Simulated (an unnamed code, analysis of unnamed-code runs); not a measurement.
# The self-interstitial Na_i (8-fold void) in Na2WO4 (Fd-3m) at charge −1

How does the lattice of Na2WO4 (Fd-3m) respond to Na_i (8-fold void) at charge −1, and which states lie at the filling edge? The model is a cell of 56 host atoms with 1 Na put in.

Main program and level: unnamed code; plane-wave PAW DFT, PBEsol; relaxation and single points of a defect supercell at fixed charge in a uniform background.

### Step 1. Set-up

The cell holds 57 atoms: 17 Na, 8 W and 32 O. Cell: a = 9.109 Å, b = 9.109 Å, c = 9.109 Å, α = 90.0°, β = 90.0°, γ = 90.0°. It derives from Na2WO4 (space group Fd-3m). Nearest the centre at fractional (0.250, 0.250, 0.250): Na57 at 0.00 Å, Na1 at 1.97 Å, Na13 at 1.97 Å, Na5 at 1.97 Å, Na9 at 1.97 Å, O41 at 2.16 Å, O45 at 2.16 Å, O49 at 2.16 Å. The cell carries charge −1.

Screening for the image-charge correction: ε∞ = 2.86, ε0 = 6.10, from a response run on this crystal (DFPT, PBEsol) at that run's own cell.

The cell's shortest repeat is 9.1 Å.

### Step 2. Relaxing the atoms, PBEsol

Random displacements of about 0.05 Å break the site symmetry at the start, so that the relaxation can reach a distorted minimum if there is one. Forces are taken at the zone centre alone. The cell holds 1 electron more than the neutral one, with a uniform background that keeps it neutral on the whole.

The input, qm1.relax_smeared/input.yaml:

```yaml
crystal:
  lattice:
    - [9.10882359, 0.0, 0.0]
    - [0.0, 9.10882359, 0.0]
    - [0.0, 0.0, 9.10882359]
  atoms:
    - { symbol: Na, position: [0.125, 0.375, 0.375] }
    - { symbol: Na, position: [0.125, 0.875, 0.875] }
    - { symbol: Na, position: [0.625, 0.375, 0.875] }
    - { symbol: Na, position: [0.625, 0.875, 0.375] }
    - { symbol: Na, position: [0.375, 0.125, 0.375] }
    - { symbol: Na, position: [0.375, 0.625, 0.875] }
    - { symbol: Na, position: [0.875, 0.125, 0.875] }
    - { symbol: Na, position: [0.875, 0.625, 0.375] }
    - { symbol: Na, position: [0.375, 0.375, 0.125] }
    - { symbol: Na, position: [0.375, 0.875, 0.625] }
    - { symbol: Na, position: [0.875, 0.375, 0.625] }
    - { symbol: Na, position: [0.875, 0.875, 0.125] }
    - { symbol: Na, position: [0.125, 0.125, 0.125] }
    - { symbol: Na, position: [0.125, 0.625, 0.625] }
    - { symbol: Na, position: [0.625, 0.125, 0.625] }
    - { symbol: Na, position: [0.625, 0.625, 0.125] }
    - { symbol: W, position: [0.25, 0.25, 0.75] }
    - { symbol: W, position: [0.25, 0.75, 0.25] }
    - { symbol: W, position: [0.75, 0.25, 0.25] }
    - { symbol: W, position: [0.75, 0.75, 0.75] }
    - { symbol: W, position: [0.0, 0.0, 0.5] }
    - { symbol: W, position: [0.0, 0.5, 0.0] }
    - { symbol: W, position: [0.5, 0.0, 0.0] }
    - { symbol: W, position: [0.5, 0.5, 0.5] }
    - { symbol: O, position: [0.36327612, 0.13672388, 0.63672388] }
    - { symbol: O, position: [0.36327612, 0.63672388, 0.13672388] }
    - { symbol: O, position: [0.86327612, 0.13672388, 0.13672388] }
    - { symbol: O, position: [0.86327612, 0.63672388, 0.63672388] }
    - { symbol: O, position: [0.13672388, 0.36327612, 0.63672388] }
    - { symbol: O, position: [0.13672388, 0.86327612, 0.13672388] }
    - { symbol: O, position: [0.63672388, 0.36327612, 0.13672388] }
    - { symbol: O, position: [0.63672388, 0.86327612, 0.63672388] }
    - { symbol: O, position: [0.13672388, 0.13672388, 0.86327612] }
    - { symbol: O, position: [0.13672388, 0.63672388, 0.36327612] }
    - { symbol: O, position: [0.63672388, 0.13672388, 0.36327612] }
    - { symbol: O, position: [0.63672388, 0.63672388, 0.86327612] }
    - { symbol: O, position: [0.36327612, 0.36327612, 0.86327612] }
    - { symbol: O, position: [0.36327612, 0.86327612, 0.36327612] }
    - { symbol: O, position: [0.86327612, 0.36327612, 0.36327612] }
    - { symbol: O, position: [0.86327612, 0.86327612, 0.86327612] }
    - { symbol: O, position: [0.38672388, 0.11327612, 0.11327612] }
    - { symbol: O, position: [0.38672388, 0.61327612, 0.61327612] }
    - { symbol: O, position: [0.88672388, 0.11327612, 0.61327612] }
    - { symbol: O, position: [0.88672388, 0.61327612, 0.11327612] }
    - { symbol: O, position: [0.11327612, 0.38672388, 0.11327612] }
    - { symbol: O, position: [0.11327612, 0.88672388, 0.61327612] }
    - { symbol: O, position: [0.61327612, 0.38672388, 0.61327612] }
    - { symbol: O, position: [0.61327612, 0.88672388, 0.11327612] }
    - { symbol: O, position: [0.11327612, 0.11327612, 0.38672388] }
    - { symbol: O, position: [0.11327612, 0.61327612, 0.88672388] }
    - { symbol: O, position: [0.61327612, 0.11327612, 0.88672388] }
    - { symbol: O, position: [0.61327612, 0.61327612, 0.38672388] }
    - { symbol: O, position: [0.38672388, 0.38672388, 0.38672388] }
    - { symbol: O, position: [0.38672388, 0.88672388, 0.88672388] }
    - { symbol: O, position: [0.88672388, 0.38672388, 0.88672388] }
    - { symbol: O, position: [0.88672388, 0.88672388, 0.38672388] }
  supercell: [1, 1, 1]
  defects: [{ interstitial: { symbol: Na, position: [0.25, 0.25, 0.25] } }]
total_charge: -1
basis:
  ecutwfc: 420
  xc_grid: 2
hamiltonian:
  xc: pbesol
  pseudopotentials: { kind: paw, paw: { folder: soft_1 }, xc_functional: pbe }
kpoints:
  mp_grid: { grid: [1, 1, 1] }
scf:
  occupations: { method: fermi_dirac, width: 0.01 }
  max_iter: 80
output:
  forces: true
  charged_corrections: { epsilon: 2.86, static_epsilon: 6.1 }
relax:
  f_tol: 0.01
  max_steps: 80
  random_displacement: { amplitude: 0.05, seed: 763 }
checkpoint:
  write: "../qm1.relax_smeared.run"
  compress: false
  write_wavefunctions: true
  write_every: 100000
```

Launch:

```bash
$ dft run input.yaml --threads 4 --pin off --max-ram 7536MiB --backend cpu --events-out ev --progress --plain --runs-dir out
```

Numbers of over 12 decimals in the logs are rounded to 6 here.

Log:

```text
[... repeated set-up lines and file paths are left out, and long positions are rounded to six places ...]
Engine: dft, aarch64-unknown-linux-gnu
Pseudopotentials: kind: paw
Pseudopotential: Na, paw, valence charge 9, recommended cutoff 420 eV (normal), soft_1/Na.paw
Pseudopotential: W, paw, valence charge 14, recommended cutoff 420 eV (normal), soft_1/W.paw
Pseudopotential: O, paw, valence charge 6, recommended cutoff 420 eV (normal), soft_1/O.paw
Functional definition: PBEsol
  exchange = pbesol_x
  correlation = pbesol_c
Crystal: 57 atoms, lattice volume = 755.765 Å³
Basis set: ecut = 420 eV, 14771 PW (Γ), exchange–correlation on 128×128×128 points (8 copies of the dense FFT grid, shifted against one another)
Bands: 286, of which v1, the nominal top of the filled ones, is band 229 counted from 1 (228 counted from 0)
Symmetry: 1 space group operations
k-points: 1
Non-local potential: Na, projectors of the file, l = 0: 3, l = 1: 2, l = 2: 1
Non-local potential: W, projectors of the file, l = 0: 3, l = 1: 2, l = 2: 2, l = 3: 1
Non-local potential: O, projectors of the file, l = 0: 2, l = 1: 2, l = 2: 1
PAW form: soft (Blöchl's): semilocal exchange-correlation on the pseudo side does not see the compensation charge
PAW frozen core: Na, regenerated for the run's functional, and the local potential with it (the file was generated under x = pbe(κ = 0.804, μ = 0.219515), c = pbe(β = 0.066725))
PAW frozen core: W, regenerated for the run's functional, and the local potential with it (the file was generated under x = pbe(κ = 0.804, μ = 0.219515), c = pbe(β = 0.066725))
PAW frozen core: O, regenerated for the run's functional, and the local potential with it (the file was generated under x = pbe(κ = 0.804, μ = 0.219515), c = pbe(β = 0.066725))
PAW one-centre angular grid: Na, 110 points (default); XC on 64 Gauss nodes
PAW one-centre angular grid: W, 590 points (default); XC on 64 Gauss nodes
PAW one-centre angular grid: O, 110 points (default); XC on 64 Gauss nodes
Initial density: superposition of atomic densities (chi_scale 0.1, normalization cell, long waves kept (reshape's long-wave potential 0.42 eV rms))
Initial wavefunctions: pseudopotential atomic-orbital guess
Functional: x = pbesol(κ = 0.804, μ = 0.123457), c = pbesol(β = 0.046)
SCF iter   1: F=—  HF=-125166.812792 eV  |F-HF|=—  |Δ(HF+E_count)|=         —  Δρ=1.04e-1  dr2=1.61e2  ethr=3.10e-3  ⟨swp⟩=6.0  Hψ=1059  notcnv=0
preconditioner: auto → Resta (q_TF=auto, 2.510 Å⁻¹)  ε∞=3.8  [insulator: Δε(μ)=1.342 eV  Ē_g=12.781 eV  σ=0.010 eV  W_gap=1.00  n_scr=202 (ndim 8)  ℏωp=21.5 eV  f_vac=0.000  D(μ)=0.00/eV (n_scr^D=0)  ε∞_Penn≈3.8]
SCF iter   2: F=—  HF=-125131.774468 eV  |F-HF|=—  |Δ(HF+E_count)|=    3.50e1  Δρ=4.58e-2  dr2=3.86e1  ethr=3.10e-3  ⟨swp⟩=3.0  Hψ=566  notcnv=0  defer=49
SCF iter   3: F=—  HF=-125121.530077 eV  |F-HF|=—  |Δ(HF+E_count)|=    1.02e1  Δρ=9.81e-3  dr2=1.26e0  ethr=3.10e-3  ⟨swp⟩=3.0  Hψ=497  notcnv=0  defer=48
SCF iter   4: F=—  HF=-125121.156507 eV  |F-HF|=—  |Δ(HF+E_count)|=   3.74e-1  Δρ=3.73e-3  dr2=1.56e-1  ethr=2.75e-4  ⟨swp⟩=3.0  Hψ=434  notcnv=0  defer=48
SCF iter   5: F=—  HF=-125121.126664 eV  |F-HF|=—  |Δ(HF+E_count)|=   2.98e-2  Δρ=9.61e-4  dr2=5.55e-3  ethr=3.40e-5  ⟨swp⟩=5.0  Hψ=479  notcnv=0  defer=48
SCF iter   6: F=—  HF=-125121.126623 eV  |F-HF|=—  |Δ(HF+E_count)|=   4.06e-5  Δρ=2.88e-4  dr2=6.49e-4  ethr=1.21e-6  ⟨swp⟩=4.0  Hψ=470  notcnv=0  defer=48
SCF iter   7: F=—  HF=-125121.133487 eV  |F-HF|=—  |Δ(HF+E_count)|=   6.86e-3  Δρ=5.94e-5  dr2=4.62e-5  ethr=1.42e-7  ⟨swp⟩=2.0  Hψ=516  notcnv=0  defer=48
SCF iter   8: F=—  HF=-125121.133490 eV  |F-HF|=—  |Δ(HF+E_count)|=   2.71e-6  Δρ=2.51e-5  dr2=3.80e-6  ethr=1.01e-8  ⟨swp⟩=2.0  Hψ=459  notcnv=0  defer=48
SCF iter   9: F=-125121.133489 eV  HF=-125121.133489 eV  |F-HF|=8.63e-8  |Δ(HF+E_count)|=   6.42e-7  Δρ=6.29e-6  dr2=3.53e-7  ethr=5.46e-10  ⟨swp⟩=4.0  Hψ=741  notcnv=0
SCF 1 converged in 9 iterations: F = -125121.133489 eV  dr2 = 3.53e-7
  greatest PAW one-centre occupation: 1.001 electrons in one spin orbital (limit 2), on the Na atom at site 4 (counted from 0), in its partial waves of l = 1
relax step   1: F+E_penalty+E_count = -125121.13348906 eV  Δ(F+E_penalty+E_count) = +0.000e0 eV  max|allowed force component| = 5.729e0 eV/Å  Δτ_max = 0.0000 Å  (9 SCF iters, dr2 threshold 2.50e-6 eV, accepted)
[... the SCF cycles and remarks between the steps are left out from here to the last step ...]
relax step   2: F+E_penalty+E_count = -125123.46848147 eV  Δ(F+E_penalty+E_count) = -2.335e0 eV  max|allowed force component| = 1.238e0 eV/Å  Δτ_max = 0.1103 Å  (7 SCF iters, dr2 threshold 1.00e-4 eV, accepted)
relax step   3: F+E_penalty+E_count = -125124.41019539 eV  Δ(F+E_penalty+E_count) = -9.417e-1 eV  max|allowed force component| = 4.059e-1 eV/Å  Δτ_max = 0.2000 Å  (7 SCF iters, dr2 threshold 9.58e-5 eV, accepted)
relax step   4: F+E_penalty+E_count = -125124.52181154 eV  Δ(F+E_penalty+E_count) = -1.116e-1 eV  max|allowed force component| = 2.301e-1 eV/Å  Δτ_max = 0.2000 Å  (9 SCF iters, dr2 threshold 1.03e-5 eV, accepted)
relax step   5: F+E_penalty+E_count = -125124.61505993 eV  Δ(F+E_penalty+E_count) = -9.325e-2 eV  max|allowed force component| = 6.045e-2 eV/Å  Δτ_max = 0.0720 Å  (7 SCF iters, dr2 threshold 5.69e-6 eV, accepted)
relax step   6: F+E_penalty+E_count = -125124.62123715 eV  Δ(F+E_penalty+E_count) = -6.177e-3 eV  max|allowed force component| = 1.054e-1 eV/Å  Δτ_max = 0.0819 Å  (11 SCF iters, dr2 threshold 2.52e-7 eV, accepted)
relax step   7: F+E_penalty+E_count = -125124.64059645 eV  Δ(F+E_penalty+E_count) = -1.936e-2 eV  max|allowed force component| = 8.906e-2 eV/Å  Δτ_max = 0.0450 Å  (10 SCF iters, dr2 threshold 7.67e-7 eV, accepted)
relax step   8: F+E_penalty+E_count = -125124.67959416 eV  Δ(F+E_penalty+E_count) = -3.900e-2 eV  max|allowed force component| = 2.449e-1 eV/Å  Δτ_max = 0.1913 Å  (10 SCF iters, dr2 threshold 5.66e-6 eV, accepted)
relax step   9: F+E_penalty+E_count = -125124.71748029 eV  Δ(F+E_penalty+E_count) = -3.789e-2 eV  max|allowed force component| = 1.455e-1 eV/Å  Δτ_max = 0.0532 Å  (5 SCF iters, dr2 threshold 4.28e-5 eV, accepted)
relax step  10: F+E_penalty+E_count = -125124.74625864 eV  Δ(F+E_penalty+E_count) = -2.878e-2 eV  max|allowed force component| = 1.749e-1 eV/Å  Δτ_max = 0.0587 Å  (7 SCF iters, dr2 threshold 7.47e-6 eV, accepted)
relax step  11: F+E_penalty+E_count = -125124.74904177 eV  Δ(F+E_penalty+E_count) = -2.783e-3 eV  max|allowed force component| = 1.704e-1 eV/Å  Δτ_max = 0.1090 Å  (8 SCF iters, dr2 threshold 1.08e-5 eV, accepted)
[...]
relax step  22: F+E_penalty+E_count = -125125.40582711 eV  Δ(F+E_penalty+E_count) = -1.519e-1 eV  max|allowed force component| = 3.260e-1 eV/Å  Δτ_max = 0.1951 Å  (6 SCF iters, dr2 threshold 1.00e-4 eV, accepted)
relax step  23: F+E_penalty+E_count = -125125.55582318 eV  Δ(F+E_penalty+E_count) = -1.500e-1 eV  max|allowed force component| = 2.397e-1 eV/Å  Δτ_max = 0.1935 Å  (6 SCF iters, dr2 threshold 8.10e-5 eV, accepted)
relax step  24: F+E_penalty+E_count = -125125.69354743 eV  Δ(F+E_penalty+E_count) = -1.377e-1 eV  max|allowed force component| = 1.781e-1 eV/Å  Δτ_max = 0.2000 Å  (7 SCF iters, dr2 threshold 3.11e-5 eV, accepted)
relax step  25: F+E_penalty+E_count = -125125.78610185 eV  Δ(F+E_penalty+E_count) = -9.255e-2 eV  max|allowed force component| = 1.307e-1 eV/Å  Δτ_max = 0.1935 Å  (7 SCF iters, dr2 threshold 1.72e-5 eV, accepted)
relax step  26: F+E_penalty+E_count = -125125.79473588 eV  Δ(F+E_penalty+E_count) = -8.634e-3 eV  max|allowed force component| = 4.864e-1 eV/Å  Δτ_max = 0.2000 Å  (8 SCF iters, dr2 threshold 9.21e-6 eV, accepted)
relax step  27: F+E_penalty+E_count = -125125.79568690 eV  Δ(F+E_penalty+E_count) = -9.510e-4 eV  max|allowed force component| = 2.855e-1 eV/Å  Δτ_max = 0.1926 Å  (7 SCF iters, dr2 threshold 1.00e-4 eV, accepted)
relax step  28: F+E_penalty+E_count = -125125.82737760 eV  Δ(F+E_penalty+E_count) = -3.169e-2 eV  max|allowed force component| = 1.742e-1 eV/Å  Δτ_max = 0.1108 Å  (7 SCF iters, dr2 threshold 2.81e-5 eV, accepted)
relax step  29: F+E_penalty+E_count = -125125.84191716 eV  Δ(F+E_penalty+E_count) = -1.454e-2 eV  max|allowed force component| = 9.129e-2 eV/Å  Δτ_max = 0.0418 Å  (6 SCF iters, dr2 threshold 1.05e-5 eV, accepted)
relax step  30: F+E_penalty+E_count = -125125.84447540 eV  Δ(F+E_penalty+E_count) = -2.558e-3 eV  max|allowed force component| = 3.927e-2 eV/Å  Δτ_max = 0.0244 Å  (7 SCF iters, dr2 threshold 2.29e-6 eV, accepted)
relax step  31: F+E_penalty+E_count = -125125.84293748 eV  Δ(F+E_penalty+E_count) = +1.538e-3 eV  max|allowed force component| = 7.755e-2 eV/Å  Δτ_max = 0.0515 Å  (8 SCF iters, dr2 threshold 2.85e-7 eV, rejected (line search))
relax step  32: F+E_penalty+E_count = -125125.84562435 eV  Δ(F+E_penalty+E_count) = -1.149e-3 eV  max|allowed force component| = 1.120e-2 eV/Å  Δτ_max = 0.0231 Å  (9 SCF iters, accepted)
SCF iter   1: F=—  HF=-125125.844870 eV  |F-HF|=—  |Δ(HF+E_count)|=         —  Δρ=3.58e-4  dr2=5.12e-4  ethr=1.78e-6  ⟨swp⟩=4.0  Hψ=622  notcnv=0  defer=52
SCF iter   2: F=—  HF=-125125.844784 eV  |F-HF|=—  |Δ(HF+E_count)|=   8.63e-5  Δρ=1.98e-4  dr2=1.55e-4  ethr=1.12e-7  ⟨swp⟩=2.0  Hψ=335  notcnv=0  defer=52
SCF iter   3: F=—  HF=-125125.844763 eV  |F-HF|=—  |Δ(HF+E_count)|=   2.13e-5  Δρ=1.27e-4  dr2=1.42e-4  ethr=3.37e-8  ⟨swp⟩=2.0  Hψ=455  notcnv=0  defer=52
SCF iter   4: F=—  HF=-125125.844767 eV  |F-HF|=—  |Δ(HF+E_count)|=   4.71e-6  Δρ=1.52e-5  dr2=1.42e-6  ethr=3.11e-8  ⟨swp⟩=2.0  Hψ=341  notcnv=0  defer=52
SCF iter   5: F=—  HF=-125125.845738 eV  |F-HF|=—  |Δ(HF+E_count)|=   9.70e-4  Δρ=1.88e-5  dr2=1.56e-6  ethr=3.11e-10  ⟨swp⟩=3.0  Hψ=627  notcnv=0  defer=52
SCF iter   6: F=—  HF=-125125.845738 eV  |F-HF|=—  |Δ(HF+E_count)|=   7.80e-7  Δρ=9.35e-6  dr2=3.94e-7  ethr=3.11e-10  ⟨swp⟩=2.0  Hψ=335  notcnv=0  defer=52
SCF iter   7: F=—  HF=-125125.845739 eV  |F-HF|=—  |Δ(HF+E_count)|=   5.99e-7  Δρ=6.63e-6  dr2=4.62e-7  ethr=2.18e-11  ⟨swp⟩=4.0  Hψ=838  notcnv=0
SCF iter   8: F=-125125.845739 eV  HF=-125125.845739 eV  |F-HF|=4.29e-9  |Δ(HF+E_count)|=   6.44e-8  Δρ=1.02e-6  dr2=9.98e-9  ethr=2.18e-11  ⟨swp⟩=2.0  Hψ=863  notcnv=0
SCF 33 converged in 8 iterations: F = -125125.845739 eV  dr2 = 9.98e-9
relax step  33: F+E_penalty+E_count = -125125.84573884 eV  Δ(F+E_penalty+E_count) = -1.145e-4 eV  max|allowed force component| = 8.016e-3 eV/Å  Δτ_max = 0.0057 Å  (8 SCF iters, accepted)
NSCF: frozen V_eff on 1 k-points
the band table was solved once a step of the walk had ended and its energy, with any forces and stress, was formed, with the checks that follow a solve (1043 applications of the Hamiltonian). They found nothing against the state; [...]
SCF converged after 8 iterations
Free energy (F): -125125.845739 eV
Harris-Foulkes:  -125125.845739 eV  (|F-HF|=4.29e-9)
Internal energy: -125125.845739 eV  (E = F + TS)
E sigma→0 (E₀):  -125125.845739 eV
Fermi energy:    8.924498 eV
--- Per-component energies (eV) ---
  E_band       = -5917.834183
  E_kinetic    = 10660.542650
  E_local      = -43248.957505  (includes V_loc(G=0)·N_el)
  E_nonlocal   = 6256.093716
  E_hartree    = 15155.058886
  E_xc         = -5003.670908
  E_vxc        = -5543.289077  (∫ρ·V_xc dr)
  E_paw        = -77446.723669  (= ΣΔE_a)
  E_vpaw       = -4352.370938  (= ΣTr[D̂ρ^β])
  E_aug_tail   = 0.026334  (compensation charges beyond the density's cutoff)
  E_ewald      = -31502.049112
  E_core_change = 3.833870  (= ΣΔE_core)
  E_smearing   = -0.000000  (= −TS)
  E_closure    = -0.000000  (closes the sum)
  E_deformation_potential = -14.437401  (in the stress; not in F)
  Σ components = -125125.845739   (vs F -125125.845739, Δ=0.00e0)
--- Forces (eV/Å), atoms counted from 1 ---
  atom   1  Na     0.00105400     0.00072092     0.00042139
  atom   2  Na     0.00109430    -0.00241817    -0.00051473
  [... 2 atoms left out ...]
  atom   5  Na     0.00002101    -0.00006039    -0.00108633
  [... 3 atoms left out ...]
  atom   9  Na     0.00029408     0.00024623    -0.00030683
  [... 3 atoms left out ...]
  atom  13  Na     0.00524552     0.00254359    -0.00203477
  [... 11 atoms left out ...]
  atom  25  O     -0.00151429     0.00109221     0.00281531
  [... 15 atoms left out ...]
  atom  41  O     -0.00256672    -0.00009554     0.00085620
  [... 3 atoms left out ...]
  atom  45  O      0.00187408    -0.00452996     0.00320287
  [... 3 atoms left out ...]
  atom  49  O     -0.00084349    -0.00092506     0.00009605
  [... 3 atoms left out ...]
  atom  53  O     -0.00155387    -0.00351807    -0.00145636
  [... 3 atoms left out ...]
  atom  57  Na    -0.00468727    -0.00118937     0.00282024
  max |Σ_I F_I| component: 9.53e-5 eV/Å
--- Charged-cell corrections in eV (Makov–Payne, q = -1.000 e, ε = 6.100) ---
  F (periodic)     = -125125.845739  (uncorrected; the corrections below are reported, never added to it)
  E_corr1          = +0.367650  (monopole, q²α_M/2εL)
  F Makov-Payne    = -125125.478089  (F + E_corr1; no measured alignment; for a localised charge, not one spread in a band: unchecked)
  no potential alignment in this run, which stands beside a crystal: run the host's input off dft write-host-input, and read the two finished runs by dft place-levels (neither reads a slab, a wire or a sheet, whose cell leaves a vacuum)
--- Band table (eV) ---
  k-point 0: bands = ["-68.6641", "-68.6275", "-68.5905", "-68.5747", [... 278 left out ...] "14.4702", "14.5091", "14.5632", "14.6193"]
--- Relaxed structure (33 steps of the walk, 31 accepted, 0 SCFs on fresh bases) ---
  F+E_penalty+E_count = -125125.84573884 eV   max|allowed force component| = 8.016e-3 eV/Å
  atoms:
    - { symbol: Na, position: [0.138546, 0.388278, 0.385275] }
    - { symbol: Na, position: [0.123803, 0.873739, 0.867681] }
    [... 2 atoms left out ...]
    - { symbol: Na, position: [0.380663, 0.115723, 0.376579] }
    [... 3 atoms left out ...]
    - { symbol: Na, position: [0.388669, 0.388363, 0.136859] }
    [... 3 atoms left out ...]
    - { symbol: Na, position: [0.151857, -0.002721, 0.172855] }
    [... 11 atoms left out ...]
    - { symbol: O, position: [0.365875, 0.135873, 0.636151] }
    [... 15 atoms left out ...]
    - { symbol: O, position: [0.367259, 0.118127, 0.113098] }
    [... 3 atoms left out ...]
    - { symbol: O, position: [0.141571, 0.456190, 0.141072] }
    [... 3 atoms left out ...]
    - { symbol: O, position: [0.115324, 0.119672, 0.384438] }
    [... 3 atoms left out ...]
    - { symbol: O, position: [0.398151, 0.372775, 0.394292] }
    [... 3 atoms left out ...]
    - { symbol: Na, position: [0.079712, 0.246935, 0.060684] }
```

Elapsed: 2.1 min, on 4 threads of Arm Neoverse V2, shared host; peak memory 0.99 GiB.

The steps of the relaxation (22 of 33):

```csv
step,energy less that of the first step (eV),largest force component (eV/Å)
1,0.0000,5.7293
3,-3.2767,0.4059
4,-3.3883,0.2301
6,-3.4877,0.1054
7,-3.5071,0.0891
9,-3.5840,0.1455
10,-3.6128,0.1749
12,-3.6294,0.1167
13,-3.6189,0.3054
15,-3.6559,0.0702
16,-3.6791,0.1415
18,-3.7701,0.2995
19,-3.8595,0.3315
21,-4.1204,0.3733
22,-4.2723,0.3260
24,-4.5601,0.1781
25,-4.6526,0.1307
27,-4.6622,0.2855
28,-4.6939,0.1742
30,-4.7110,0.0393
31,-4.7094,0.0776
33,-4.7122,0.0080
```

Relaxation steps 13, 31 were tried and not accepted.

The atoms that moved most (Å, from the sites as typed, ahead of the random displacement, the mean shift of all atoms taken out):

```
atom      dx      dy      dz  length
Na57  -1.552  -0.029  -1.721   2.317
Na13   0.244  -1.164   0.440   1.268
 O30  -0.239  -0.906  -0.224   0.963
 O45   0.257   0.632   0.257   0.729
 W22   0.188   0.524   0.194   0.590
 O55   0.353   0.192   0.347   0.531
 W18   0.113  -0.271   0.106   0.312
 O26   0.237   0.073  -0.094   0.266
```

The largest force component ends at 0.0080 eV/Å, within the tolerance of 0.01 eV/Å. The energy fell by 4.71 eV, counted from the randomly displaced start.

Neighbours of Na57 at the end:

```
atom  distance (Å)
 O45         2.118
 O33         2.175
 O27         2.223
 O55         2.379
Na13         2.578
 Na7         2.856
 W22         2.903
 O41         2.909
```

[end of part 1 of 2]

[Logs are printed without paths, hosts, clocks, repeated set-up lines and the standing remarks that a program may print on its own settings, such as how far it seeks lower states.]

[Hosts, paths, dates, database ids (printed as entryN), source tags and the programs' standing remarks are cut or masked in the printed files.]

[A defect's name tells the site on which it was built; relaxed atoms can leave that site.]

[For some hosts the program warned that the k-mesh of the response run may be too coarse for force constants and the static dielectric constant; such warnings are not shown here.]
